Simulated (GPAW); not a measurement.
# Cu3N: optical spectrum from first principles, part 2 of 2

Wanted: where Cu3N starts to absorb, how strongly, and its refractive index. The cell comes from an older database entry, whose edges can differ from later determinations, mostly by under a per cent.

GPAW 26.7.0; DFT, LDA, plane-wave PAW (GPAW data sets), scalar-relativistic, RPA, optical limit.

So far. Step 2 (Ground state): There is a gap, 0.16 eV on this mesh (points off the mesh can give less), so no carriers' term is needed.

The database entry behind the starting cell differs from later determinations by our own check (0.1 to 0.3 % short, probably kX units), so it need not match the best structure at ambient conditions.

## (4) Dielectric function, RPA

Local fields let the induced charge screen the field inside the cell, which as a rule lowers ε, most along directions where the density is uneven.

This step: DFT, LDA, plane-wave PAW (GPAW data sets), scalar-relativistic, RPA, optical limit (GPAW 26.7.0).

File df.py:

```python
from gpaw.response.df import DielectricFunction

df = DielectricFunction('full.gpw', frequencies={'type': 'nonlinear', 'domega0': 0.03, 'omega2': 8},
                        ecut=50,
                        eta=0.15,
                        nbands=47,
                        txt='df.txt')
for direction in ['x']:
    df.get_dielectric_function(xc='RPA', direction=direction, filename=f'df_{direction}.csv')
```

The run is started by

```console
OMP_NUM_THREADS=1 python df.py
```

The program printed:

```text
Using integrator: PointIntegrator
NonLinearFrequencyDescriptor(from 0.000 to 51.823 eV, 470 points)
Nonperiodic BCs:  [False False False]
Using integrator: PointIntegrator
NonLinearFrequencyDescriptor(from 0.000 to 51.823 eV, 470 points)
Nonperiodic BCs:  [False False False]

Calculating chi0 body with:
    Ground state adapter containing:
    Number of spins: 1
    Number of kpoints: 512
    Number of irreducible kpoints: 35
    Number of completely occupied states: 19
    Number of partially occupied states: 19

    Linear response parametrization:
    q_c: [0.0, 0.0, 0.0]
    Number of frequency points: 470
    Planewave cutoff: 50.0
    Number of bands: 47
    Number of planewaves: 33
    Broadening (eta): 0.15

Integrating chi0 body.

Symmetries of q_c:
    Direct symmetries (Uq -> q): 48
    Indirect symmetries (TUq -> q): 0
In total 48 allowed symmetries.

35 groups of equivalent kpoints. 93.1640625% reduction.

Integral kind: spectral function

Calculating chi0 optical extensions with:
    Ground state adapter containing:
    Number of spins: 1
    Number of kpoints: 512
    Number of irreducible kpoints: 35
    Number of completely occupied states: 19
    Number of partially occupied states: 19

    Linear response parametrization:
    Number of frequency points: 470
    Planewave cutoff: 50.0
    Number of bands: 47
    Number of planewaves: 33
    Broadening (eta): 0.15
Integrating chi0 head and wings.

Symmetries of q_c:
    Direct symmetries (Uq -> q): 48
    Indirect symmetries (TUq -> q): 0
In total 48 allowed symmetries.

35 groups of equivalent kpoints. 93.1640625% reduction.

Integral kind: spectral function wings
```

Wall time 14 s (1 thread of Arm Neoverse N1, shared host); peak memory 0.23 GiB.

Numbers from this step:

| Item | Value |
| --- | --- |
| electronic dielectric constant ε∞, mean over x, y and z (by symmetry where fewer were run) | 16.89 |
| centre of weight of the strongest loss peak in the window | 15.80 eV |

Some rows of df_x.csv (energy; Re and Im without local fields; Re and Im with them):

```text
0.000000, 17.852600, -0.000000, 16.890567, -0.000000
0.555532, 20.976899, 3.766105, 19.841609, 3.561618
1.143969, 21.451610, 14.951629, 20.282535, 13.864617
1.768324, 3.848291, 7.202436, 3.509987, 6.814277
2.431988, 6.833666, 10.307668, 6.602666, 9.376694
3.138794, 5.415693, 7.865975, 5.216129, 7.336843
3.893091, -1.311732, 7.365099, -1.175071, 7.253218
4.699832, 1.455653, 5.155536, 1.487075, 4.865498
5.564682, 1.111086, 4.214306, 1.104317, 4.014125
6.494155, 0.216400, 4.046226, 0.156785, 4.023221
7.495775, 0.056968, 3.265964, -0.008855, 3.142610
8.578281, 0.064740, 3.233821, -0.070422, 3.086601
9.751884, -0.496780, 2.749650, -0.444142, 2.577004
11.028587, -0.633531, 1.570522, -0.634586, 1.455720
12.422601, -0.101934, 1.806444, 0.004675, 1.436678
13.950874, -0.206813, 1.035053, -0.115918, 0.869245
15.633783, -0.029481, 0.798838, 0.166266, 0.680951
17.496047, 0.383088, 0.525325, 0.468916, 0.447078
19.567954, 0.592894, 0.547674, 0.658795, 0.445016
21.887015, 0.578301, 0.618066, 0.704303, 0.567484
24.500258, 0.385989, 0.488363, 0.512958, 0.449725
```

The Im ε, E ∥ x has structure finer than the step of the table below, so its rows give means over 1 eV, whole bins alone (the curve runs from 0 to 26.8 eV). Peaks (eV: height): 1.3: 21.0, 2.6: 11.4, 3.7: 10.2.

Sum at mesh points, not converged in k; values under the direct gap are tails of Lorentzian lines. The Im ε, E ∥ x by photon energy; means over each step:

```csv
photon energy (eV),"Im ε, E ∥ x"
1,11.3
2,8.15
3,7.87
4,6.75
5,4.58
6,4.43
7,3.67
8,3.02
9,2.90
10,2.46
11,1.58
12,1.28
13,1.20
14,0.900
15,0.718
16,0.568
17,0.419
18,0.453
19,0.439
20,0.480
21,0.558
22,0.614
23,0.575
24,0.519
25,0.410
26,0.368
```

The reflectivity at normal incidence, E ∥ x has structure finer than the step of the table below, so its rows give means over 1 eV, whole bins alone (the curve runs from 0 to 26.8 eV). Peaks (eV: height): 1.3: 49.6, 2.6: 40.1, 3.8: 42.4, 6.3: 28.2, 10.9: 31.7, 13.0: 24.6.

Sum at mesh points, not converged in k. Reflectivity at normal incidence, E ∥ x against photon energy; means over each step:

photon energy (eV), reflectivity at normal incidence, E ∥ x (%) and a bar:
```
        1       43.7 ##############################
        2       32.9 ######################
        3       32.2 ######################
        4       34.4 #######################
        5       25.0 ################
        6       25.4 #################
        7       25.8 #################
        8       22.3 ##############
        9       24.0 ################
       10       26.9 ##################
       11       28.8 ###################
       12       18.8 ############
       13       21.4 ##############
       14       18.7 ############
       15       15.0 #########
       16       13.2 ########
       17        6.5 ###
       18        4.1 #
       19        3.2 #
       20        2.4 
       21        3.0 
       22        3.4 #
       23        4.5 #
       24        4.6 ##
       25        3.7 #
       26        2.8
```

The loss function −Im 1/ε at q → 0, E ∥ x has structure finer than the step of the table below, so its rows give means over 1 eV, whole bins alone (the curve runs from 0 to 26.8 eV). Peaks (eV: height): 16.3: 1.96, 24.0: 1.03.

Sum at mesh points, not converged in k; values under the direct gap are tails of Lorentzian lines. Loss function −Im 1/ε at q → 0, E ∥ x against energy loss; means over each step:

energy loss (eV), loss function −Im 1/ε at q → 0, E ∥ x and a bar:
```
        1       0.03 
        2       0.08 #
        3       0.10 #
        4       0.16 ##
        5       0.20 ###
        6       0.22 ###
        7       0.27 #####
        8       0.33 ######
        9       0.34 ######
       10       0.39 #######
       11       0.57 ##########
       12       0.77 ##############
       13       0.83 ###############
       14       1.11 ####################
       15       1.37 #########################
       16       1.64 ##############################
       17       1.30 ########################
       18       0.94 #################
       19       0.81 ###############
       20       0.66 ############
       21       0.71 #############
       22       0.71 #############
       23       0.89 ################
       24       0.96 #################
       25       0.90 ################
       26       0.77 ##############
```

The Im ε, E ∥ x has structure finer than the step of the table below, so its rows give means over 1 eV, whole bins alone (the curve runs from 0 to 26.8 eV). Peaks (eV: height): without local fields 1.3: 22.2, 2.6: 12.3, 3.7: 10.6; with local fields 1.3: 21.0, 2.6: 11.4, 3.7: 10.2.

Sum at mesh points, not converged in k; values under the direct gap are tails of Lorentzian lines. The Im ε, E ∥ x by photon energy; means over each step:

| photon energy (eV) | without local fields | with local fields |
| --- | --- | --- |
| 1 | 12.0 | 11.3 |
| 2 | 8.75 | 8.15 |
| 3 | 8.39 | 7.87 |
| 4 | 7.02 | 6.75 |
| 5 | 4.79 | 4.58 |
| 6 | 4.54 | 4.43 |
| 7 | 3.77 | 3.67 |
| 8 | 3.17 | 3.02 |
| 9 | 3.19 | 2.90 |
| 10 | 2.66 | 2.46 |
| 11 | 1.72 | 1.58 |
| 12 | 1.56 | 1.28 |
| 13 | 1.37 | 1.20 |
| 14 | 1.10 | 0.900 |
| 15 | 0.853 | 0.718 |
| 16 | 0.619 | 0.568 |
| 17 | 0.486 | 0.419 |
| 18 | 0.528 | 0.453 |
| 19 | 0.524 | 0.439 |
| 20 | 0.598 | 0.480 |
| 21 | 0.634 | 0.558 |
| 22 | 0.681 | 0.614 |
| 23 | 0.588 | 0.575 |
| 24 | 0.534 | 0.519 |
| 25 | 0.415 | 0.410 |
| 26 | 0.371 | 0.368 |

Optical constants at common wavelengths, from n + ik = √ε:

| wavelength (nm) | n | k | R (%) | 1/α |
| --- | --- | --- | --- | --- |
| 1550 | 4.18 | 1.045 | 40.1 | 118 nm |
| 633 | 2.74 | 1.020 | 27.1 | 49 nm |
| 532 | 2.97 | 1.498 | 34.0 | 28 nm |
| 450 | 2.08 | 1.832 | 35.2 | 20 nm |
| 405 | 2.57 | 1.218 | 27.7 | 26 nm |
| 248 | 1.72 | 1.323 | 24.8 | 15 nm |
| 193 | 1.48 | 1.429 | 27.7 | 11 nm |

Below the direct gap, k and the depth come from the tails of the Lorentzian lines, not from transitions.

Rows near the edge hang on the gap, which this functional as a rule makes too small, and phonon-assisted absorption is left out.

## (5) Outcome

```json
{
 "electronic dielectric constant ε∞, mean over x, y and z (by symmetry where fewer were run) (RPA)": "16.9",
 "centre of weight of the strongest loss peak in the window, first axis": "15.8 eV"
}
```

What this shows: At this level (LDA, RPA) Cu3N has ε∞ = 16.9 and n = 4.18 at 1550 nm. On the mesh the gap is 0.16 eV and the least direct gap 0.69 eV, so on this mesh the band edges lie at different points. Local fields change the static value along x from 17.85 to 16.89 (-5 %). Excitons and phonon-assisted transitions are missing; LDA gaps are as a rule too small, which pulls the onset down and ε∞ up. The curves end at 27 eV, about where the summed bands run out. The gap is small and seen on the mesh alone; bands may touch between the points, and no carriers' term was added. In this version of GPAW the matrix elements of the optical limit are incomplete, which can lower ε − 1 by up to a tenth where first-row anions or d states rule, and shift it by more in d metals. The sum runs over mesh points 0.21 Å⁻¹ apart with no interpolation, so peaks are partly noise of the mesh; over so small a direct gap single mesh points weigh heavily, so ε∞, n and their changes from run to run can be far off.

[Machine, clock and banner lines and Python warnings are left out of the logs.]

[Logs are printed without paths, hosts, clocks, repeated set-up lines and the standing remarks that a program may print on its own settings, such as how far it seeks lower states.]

[Hosts, paths, dates, database ids (printed as entryN), source tags and the programs' standing remarks are cut or masked in the printed files.]
